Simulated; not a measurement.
# LiF (Fm-3m):Se_F-Sr_Li, thermodynamic levels from a 54-atom cell

Wanted: the transition levels of a complex in LiF (Fm-3m), from a cell of 54 host atoms with 1 F and 1 Li taken out and 1 Se and 1 Sr put in.

Method: place-levels on PBEsol runs: charge-transition levels and formation energies with image-charge correction and potential alignment at the atomic sites; PAW set soft_1.

## (1) Starting point

The cell holds 54 atoms: 26 Li, 26 F, 1 Se and 1 Sr. Cell: a = 8.499 Å, b = 8.499 Å, c = 8.499 Å, α = 60.0°, β = 60.0°, γ = 60.0°. It derives from LiF (space group Fm-3m). Nearest the centre at fractional (0.417, 0.583, 0.583): Se28 at 1.00 Å, Sr35 at 1.00 Å, Li33 at 2.24 Å, Li29 at 2.24 Å, F16 at 2.24 Å, F12 at 2.24 Å, Li51 at 2.24 Å, Li47 at 2.24 Å.

Coordinates:

```xyz
54
Lattice="0.0000 6.0099 6.0099 6.0099 0.0000 6.0099 6.0099 6.0099 0.0000" Properties=species:S:1:pos:R:3 pbc="T T T"
Li    0.0000    0.0000    0.0000
F     2.0033    2.0033    2.0033
Li    2.0033    2.0033    0.0000
F     4.0066    4.0066    2.0033
Li    4.0066    4.0066    0.0000
F     6.0099    6.0099    2.0033
Li    2.0033    0.0000    2.0033
F     4.0066    2.0033    4.0066
Li    4.0066    2.0033    2.0033
F     6.0099    4.0066    4.0066
Li    6.0099    4.0066    2.0033
F     8.0132    6.0099    4.0066
Li    4.0066    0.0000    4.0066
F     6.0099    2.0033    6.0099
Li    6.0099    2.0033    4.0066
F     8.0132    4.0066    6.0099
Li    8.0132    4.0066    4.0066
F    10.0165    6.0099    6.0099
Li    0.0000    2.0033    2.0033
F     2.0033    4.0066    4.0066
Li    2.0033    4.0066    2.0033
F     4.0066    6.0099    4.0066
Li    4.0066    6.0099    2.0033
F     6.0099    8.0132    4.0066
Li    2.0033    2.0033    4.0066
F     4.0066    4.0066    6.0099
Li    4.0066    4.0066    4.0066
Se    6.0099    6.0099    6.0099
Li    6.0099    6.0099    4.0066
F     8.0132    8.0132    6.0099
Li    4.0066    2.0033    6.0099
F     6.0099    4.0066    8.0132
Li    6.0099    4.0066    6.0099
F     8.0132    6.0099    8.0132
Sr    8.0132    6.0099    6.0099
F    10.0165    8.0132    8.0132
Li    0.0000    4.0066    4.0066
F     2.0033    6.0099    6.0099
Li    2.0033    6.0099    4.0066
F     4.0066    8.0132    6.0099
Li    4.0066    8.0132    4.0066
F     6.0099   10.0165    6.0099
Li    2.0033    4.0066    6.0099
F     4.0066    6.0099    8.0132
Li    4.0066    6.0099    6.0099
F     6.0099    8.0132    8.0132
Li    6.0099    8.0132    6.0099
F     8.0132   10.0165    8.0132
Li    4.0066    4.0066    8.0132
F     6.0099    6.0099   10.0165
Li    6.0099    6.0099    8.0132
F     8.0132    8.0132   10.0165
Li    8.0132    8.0132    8.0132
F    10.0165   10.0165   10.0165
```

Screening for the image-charge correction: ε∞ = 2.09, ε0 = 9.46, from a response run on this crystal (DFPT, PBEsol) at that run's own cell.

The cell's shortest repeat is 8.5 Å.

## (2) What was run first

A transition level is the Fermi level at which two charge states cost the same, so each charge needs its own total energy, at its own relaxed structure.

Random displacements of about 0.05 Å break the site symmetry at the start, so that the relaxation can reach a distorted minimum if there is one. Forces are taken at one point at (¼, ¼, ¼). The cell holds 1 electron more than the neutral one, with a uniform background that keeps it neutral on the whole. The electron count is odd, so at least one spin is unpaired; this run locks the moment at 1 μB.

The sampling was tested on the host first: at the k-points planned (1x1x1 shifted 0.25 0.25 0.25) its energy lies 0.006 eV an atom from the dense-mesh value, under the bound of 0.02 eV set for this test; that bounds the host's error, not the defect's.

One state's input; the others differ in charge, spin, start and seed, and in occupations where the table says so.

qm1_M1.relax/input.yaml

```yaml
crystal:
  lattice:
    - [0.0, 2.00329385, 2.00329385]
    - [2.00329385, 0.0, 2.00329385]
    - [2.00329385, 2.00329385, 0.0]
  atoms:
    - { symbol: Li, position: [0.0, 0.0, 0.0] }
    - { symbol: F, position: [0.5, 0.5, 0.5] }
  supercell: [3, 3, 3]
  defects:
    - { substitution: { at: 27, symbol: Se } }
    - { substitution: { at: 34, symbol: Sr } }
total_charge: -1
basis:
  ecutwfc: 420
  xc_grid: 2
hamiltonian:
  xc: pbesol
  pseudopotentials: { kind: paw, paw: { folder: soft_1 }, xc_functional: pbe }
kpoints:
  mp_grid: { grid: [1, 1, 1], shift: [0.25, 0.25, 0.25] }
magnetization:
  spin_polarized: true
  initial_magnetization: 1
  spin_locking: { lock_magnetization: hard }
scf:
  occupations: { method: fixed }
  max_iter: 100
output:
  forces: true
  charged_corrections:
    epsilon: 2.09
    static_epsilon: 9.46
    defect_position: [0.416667, 0.583333, 0.583333]
relax:
  f_tol: 0.02
  max_steps: 80
  random_displacement: { amplitude: 0.05, seed: 5767 }
checkpoint:
  write: "../qm1_M1.relax.run"
  compress: false
  write_wavefunctions: true
  write_every: 100000
```

Launch:

```
$ dft run input.yaml --threads 4 --pin off --max-ram 7536MiB --backend cpu --events-out ev --progress --plain --runs-dir out
```

Defect states can disperse in a cell of this size, so the energy is taken again at a 2×2×2 shifted mesh, on the relaxed structure.

The run of this state that the levels use, under PBEsol:

qm1_M1.point/input.yaml

```yaml
crystal:
  checkpoint: "../qm1_M1.relax.run"
  host: checkpoint
total_charge: -1
basis:
  ecutwfc: 420
  xc_grid: 2
hamiltonian:
  xc: pbesol
  pseudopotentials: { kind: paw, paw: { folder: soft_1 }, xc_functional: pbe }
kpoints:
  mp_grid: { grid: [2, 2, 2], shift: [0.5, 0.5, 0.5] }
magnetization:
  spin_polarized: true
  initial_magnetization: 1
  spin_locking: { lock_magnetization: hard }
scf:
  occupations: { method: fermi_dirac, width: 0.01 }
  max_iter: 100
output:
  forces: true
  eigenvalues: true
  charged_corrections:
    epsilon: 2.09
    static_epsilon: 9.46
    defect_position: [0.416667, 0.583333, 0.583333]
  eigenstates: { localisation: true }
  populations: true
  efg: {}
  band_densities: [{ bands: [v1, v1] }, { bands: [c1, c1] }]
  write_density: true
  write_potential: true
  volumetric_format: npy
checkpoint:
  read: "../qm1_M1.relax.run"
  write: "../qm1_M1.point.run"
  compress: false
  write_wavefunctions: false
  write_every: 100000
```

Relaxations under PBEsol at one point at (¼, ¼, ¼); times on 4 threads of Arm Neoverse V1, shared host:

```csv
charge,moment (μB),occupations,outcome,steps,largest displacement against the far atoms (Å),time
−1,1,fixed,converged,19,1.01,2.5 min
0,0,fixed,converged,12,0.69,44 s
+1,1,fixed,converged,15,0.75,2 min
```

Single points under PBEsol at a 2×2×2 shifted mesh; times on 4 threads of Arm Neoverse V1, shared host:

```csv
charge,moment (μB),occupations,outcome,time
−1,1,fermi-dirac,converged,59 s
0,0,fermi-dirac,converged,26 s
+1,1,fermi-dirac,converged,59 s
```

Distances (Å) from the ideal centre to the nearest atoms after relaxation with PBEsol:

```csv
charge,moment (μB),1.,2.,3.,4.,5.,6.
−1,1,Se 1.19,Sr 1.46,Li 2.31,Li 2.32,Li 2.37,Li 2.37
0,0,Sr 1.19,Se 1.39,Li 2.39,F 2.40,F 2.40,Li 2.40
+1,1,Sr 1.20,Se 1.42,F 2.40,F 2.40,F 2.41,F 2.43
```

## (3) Placing the levels, PBEsol

A charged cell interacts with its images and the background, and its potential has another zero than the host's. place-levels removes the first by a point-charge model, screened by the static dielectric constant since the ions have relaxed around the charge, and the second by comparing potentials at atoms far from the defect.

The host is a run of the defect-free crystal in the same cutoffs, grids and k-points, so that basis and sampling errors cancel in part in the differences. The host is run in a cell of 2 atoms on a matching mesh. Its band edges are searched through the zone by a band path, so the gap is smaller than, or equal to, that on the mesh. Chemical potentials are energies per atom of F (F2 molecule), Se (trigonal (grey) selenium), Li (bcc) and Sr (fcc), run with the same functional and cutoff.

levels.point.yaml

```yaml
host:
  run: host.point.run
states: [qm1_M1.point.run, q0.point.run, qp1_M1.point.run]
geometry_from:
  qm1_M1.point.run: qm1_M1.relax.run
  q0.point.run: q0.relax.run
  qp1_M1.point.run: qp1_M1.relax.run
chemical_potentials:
  F:
    energy: -797.650638
    dataset: "<sha256 of the dataset>"
  Se:
    energy: -5424.216155
    dataset: "<sha256 of the dataset>"
  Li:
    energy: -202.997011
    dataset: <sha256 of the dataset>
  Sr:
    energy: -3492.234176
    dataset: "<sha256 of the dataset>"
epsilon: 2.09
static_epsilon: 9.46
vertical:
  - { from: qm1_M1.point.run, to: qm1_M1.point_neutral.run }
  - { from: qp1_M1.point.run, to: qp1_M1.point_neutral.run }
```

Launch:

```
$ dft place-levels levels.point.yaml -- --threads 4 --pin off --max-ram 7536MiB
```

Numbers of over 12 decimals in the logs are rounded to 6 here.

What it wrote:

```text
[... repeated set-up lines and file paths are left out, and long positions are rounded to six places ...]
(+1/0) 3.453 eV above the valence edge, 5.605 eV under the conduction edge
(0/-1) 9.135 eV above the valence edge, in the conduction band
formation energy of charge +1: +6.370 eV with the Fermi level at the valence edge
formation energy of charge 0: +9.822 eV with the Fermi level at the valence edge
formation energy of charge -1: +18.957 eV with the Fermi level at the valence edge
vertical -1 to 0: no energy, since no alignment is typed
  the change from vertical[0].from (qm1_M1.point.run) to vertical[0].to (qm1_M1.point_neutral.run): by its potential at epsilon 2.09 it stands at 0.296 0.817 0.815, with an rms radius of about 1.6 Å (0.9 1.0 1.0 Å across the planes of the cell's vectors); [...]
vertical +1 to 0: no energy, since no alignment is typed
  the change from vertical[1].from (qp1_M1.point.run) to vertical[1].to (qp1_M1.point_neutral.run): by its potential at epsilon 2.09 it stands at 0.542 0.477 0.489, with an rms radius of about 1.9 Å (1.4 1.1 0.7 Å across the planes of the cell's vectors); [...]
  edges by pbesol, gap 9.057 eV; the host is sampled to repeats of 17.00 Å
  the defect's cells are sampled to repeats of 17.00 Å, like sampling
  charge +1: -35087.5837 eV with its correction of +1.398 eV, at epsilon 9.46, aligned at sites: +1.1075 eV, mean over 10 atomic sites at or beyond 4.25 Å from the defect at [0.4167, 0.5833, 0.5833], with +0.000000 for the charge's moments and without [...]
  charge 0: +0.000 eV for its dipole among its images, +3.389 omitted
  charge -1: -35073.0028 eV with its correction of -0.795 eV, at epsilon 9.46, aligned at sites: +1.0853 eV, mean over 10 atomic sites at or beyond 4.25 Å from the defect at [0.4167, 0.5833, 0.5833], with +0.000000 for the charge's moments and without [...]
  of states[2] (qp1_M1.point.run): it parts from the run at its places by a charge that spreads by about 1.4 Å along one vector (1.2 Å or more is wide), by its potential at epsilon 2.09, taken for that of held ions (one typed too small widens it), where the [...]
  of states[1] (q0.point.run): its alignment with the host at atomic sites is doubtful: the cell is too small to show whether the defect's potential has decayed: take a larger one; [...]
  of states[0] (qm1_M1.point.run): its alignment with the host at atomic sites is doubtful: the cell is too small to show whether the defect's potential has decayed: take a larger one; [...]
  of vertical[1].from (qp1_M1.point.run): it parts from the run at its places by a charge that spreads by about 1.4 Å along one vector (1.2 Å or more is wide), by its potential at epsilon 2.09, taken for that of held ions (one typed too small widens it), [...]
```

It took 0.32 s on 4 threads of Arm Neoverse V1, shared host.

Levels between the charges placed, in eV above the valence top:

```csv
,gap (eV),(+1/0),(0/−1)
PBEsol,9.06,3.45,9.13
```

Corrections by state:

```csv
charge,moment (μB),image terms and alignment (eV),band filling (eV),ε used,"over the lowest of its charge, as the program ranks them, band filling apart (eV)"
+1,1.0,1.398,-,9.46,0.000
0,0.0,0.000,-,-,0.000
−1,1.0,-0.795,-,9.46,0.000
```

The charged structures listed were also run neutral, and place-levels reads from each pair, by the potential or the spins, how wide the charge is by which they differ; that can be the carrier of either run.

```csv
charge,rms radius (Å),spread where it is widest against the cell (Å),wide from (Å),reading
+1,1.9,1.37,1.20,wide
−1,1.6,0.97,1.20,narrow
```

The neutral runs of these pairs need not share the spin of the lowest neutral state, and very wide values only mean spread over the cell.

From the program's caveats on the states, each cut to its opening words:

- charge +1 (1 μB): it parts from the run at its places by a charge that spreads by about 1.4 Å along one vector (1.2 Å or more is wide), by its potential at epsilon 2.09, taken [...]
- charge +1 (1 μB), 0, −1 (1 μB): its alignment with the host at atomic sites is doubtful: the cell is too small to show whether the defect's potential has decayed: take a larger one
- charge +1 (1 μB): the far atoms show a dipole or second moment of the defect's charge, for which the correction takes or leaves out 4.115 eV: further moments aren't read, and [...]
- charge 0: the far atoms show a dipole or second moment of the defect's charge, for which the correction takes or leaves out 3.389 eV: further moments aren't read, and [...]
- charge −1 (1 μB): the far atoms show a dipole or second moment of the defect's charge, for which the correction takes or leaves out 2.891 eV: further moments aren't read, and [...]

The host's formation energy from the elements is -2.957 eV per atom; it sets how far the chemical potentials can move.

Limit set by the element alone; other compounds of these elements are not counted. Chemical potentials from the elements' reference states: F 0.00 eV, Li -5.91 eV, Se 0.00 eV, Sr 0.00 eV. Formation energy by charge state (F-rich; gap 9.06 eV):

```csv
charge,at valence top (eV),at conduction bottom (eV),correction included (eV)
+1,0.46,9.51,1.40
0,3.91,3.91,0.00
−1,13.04,3.99,-0.79
```

```json
{"Fermi level (eV)": "0.00", "lowest formation energy (eV)": "0.46"}
{"Fermi level (eV)": "0.82", "lowest formation energy (eV)": "1.28"}
{"Fermi level (eV)": "1.65", "lowest formation energy (eV)": "2.10"}
{"Fermi level (eV)": "2.47", "lowest formation energy (eV)": "2.92"}
{"Fermi level (eV)": "3.29", "lowest formation energy (eV)": "3.75"}
{"Fermi level (eV)": "4.11", "lowest formation energy (eV)": "3.91"}
{"Fermi level (eV)": "4.94", "lowest formation energy (eV)": "3.91"}
{"Fermi level (eV)": "5.77", "lowest formation energy (eV)": "3.91"}
{"Fermi level (eV)": "6.59", "lowest formation energy (eV)": "3.91"}
{"Fermi level (eV)": "7.41", "lowest formation energy (eV)": "3.91"}
{"Fermi level (eV)": "8.23", "lowest formation energy (eV)": "3.91"}
{"Fermi level (eV)": "9.06", "lowest formation energy (eV)": "3.91"}
```

Limit set by the element alone; other compounds of these elements are not counted. Chemical potentials from the elements' reference states: Li 0.00 eV, F -5.91 eV, Se 0.00 eV, Sr 0.00 eV. Formation energy by charge state (Li-rich; gap 9.06 eV):

```csv
charge,at valence top (eV),at conduction bottom (eV),correction included (eV)
+1,0.46,9.51,1.40
0,3.91,3.91,0.00
−1,13.04,3.99,-0.79
```

```tsv
Fermi level (eV)	lowest formation energy (eV)
0.00	0.46
0.82	1.28
1.65	2.10
2.47	2.92
3.29	3.75
4.11	3.91
4.94	3.91
5.77	3.91
6.59	3.91
7.41	3.91
8.23	3.91
9.06	3.91
```

## (4) The same at the relaxations' own k-points

The relaxations' own energies give the levels at their sampling, for comparison.

levels.relax_mesh.yaml

```yaml
host:
  run: host.relax.run
states: [qm1_M1.relax.run, q0.relax.run, qp1_M1.relax.run]
chemical_potentials:
  F:
    energy: -797.650638
    dataset: "<sha256 of the dataset>"
  Se:
    energy: -5424.216155
    dataset: "<sha256 of the dataset>"
  Li:
    energy: -202.997011
    dataset: <sha256 of the dataset>
  Sr:
    energy: -3492.234176
    dataset: "<sha256 of the dataset>"
```

Launch:

```
$ dft place-levels levels.relax_mesh.yaml -- --threads 4 --pin off --max-ram 7536MiB
```

What it wrote:

```text
(+1/0) 3.492 eV above the valence edge, 5.556 eV under the conduction edge
(0/-1) 9.050 eV above the valence edge, in the conduction band
formation energy of charge +1: +6.385 eV with the Fermi level at the valence edge
formation energy of charge 0: +9.877 eV with the Fermi level at the valence edge
formation energy of charge -1: +18.927 eV with the Fermi level at the valence edge
  edges by pbesol, gap 9.049 eV; the host is sampled to repeats of 8.50 Å
[... the lines on each state left out ...]
```

It took 0.11 s on 4 threads.

Levels between neighbouring charges, in eV above the valence top:

```csv
,gap (eV),(+1/0),(0/−1)
"one point at (¼, ¼, ¼)",9.05,3.49,9.05
a 2×2×2 shifted mesh,9.06,3.45,9.13
```

Going from one point at (¼, ¼, ¼) to a 2×2×2 shifted mesh moves the levels that carry no band-filling term by up to 0.09 eV and formation energies against the elements by up to 0.05 eV.

## (5) Results

| Property | Result |
| --- | --- |
| gap of the host | 9.06 eV (PBEsol) |
| level (plus 1/0) | 3.45 eV above the valence top |
| level (0/minus 1) | 9.13 eV above the valence top, past the conduction bottom |
| lowest of the charges placed, just above the valence top (0.02 eV) | +1 |
| lowest of the charges placed, just below the conduction bottom (0.02 eV) | 0 |
| lowest formation energy at mid-gap of the charges run, F-rich | 3.91 eV |
| lowest formation energy at mid-gap of the charges run, Li-rich | 3.91 eV |

Of the charges placed (−1, 0 and +1), the lowest changes at 3.45 eV (+1/0) above the valence top, in a gap of 9.06 eV. (0/−1) lies 0.08 eV from a band edge, less than the doubt on such levels. Charges above +1 were not placed, so these runs say nothing of levels that involve them. States placed: +1 at 1 μB; 0 at 0 μB; −1 at 1 μB. Other spin states or structures, where not listed, weren't placed. Se and Sr is taken at its element; compounds, which aren't counted here, bound the chemical potentials and would shift these formation energies. Going from one point at (¼, ¼, ¼) to a 2×2×2 shifted mesh moves the levels that carry no band-filling term by up to 0.09 eV and formation energies against the elements by up to 0.05 eV. The program doubts the alignment of potentials for at least one state, a sign that the cell is small. Keep in mind: the images are only 8.5 Å apart; PBEsol makes the gap too small and tends to spread out bound carriers; where a gas molecule sets a chemical potential or the host's formation energy, its binding is uncorrected.

[Logs are printed without paths, hosts, clocks, repeated set-up lines and the standing remarks that a program may print on its own settings, such as how far it seeks lower states.]

[Hosts, paths, dates, database ids (printed as entryN), source tags and the programs' standing remarks are cut or masked in the printed files.]

[Where a table of states has a column of steps, it counts the stored structures, which are thinned; the runs took as many ionic steps or more.]

[A defect's name tells the site on which it was built; relaxed atoms can leave that site.]

[For some hosts the program warned that the k-mesh of the response run may be too coarse for force constants and the static dielectric constant; such warnings are not shown here.]
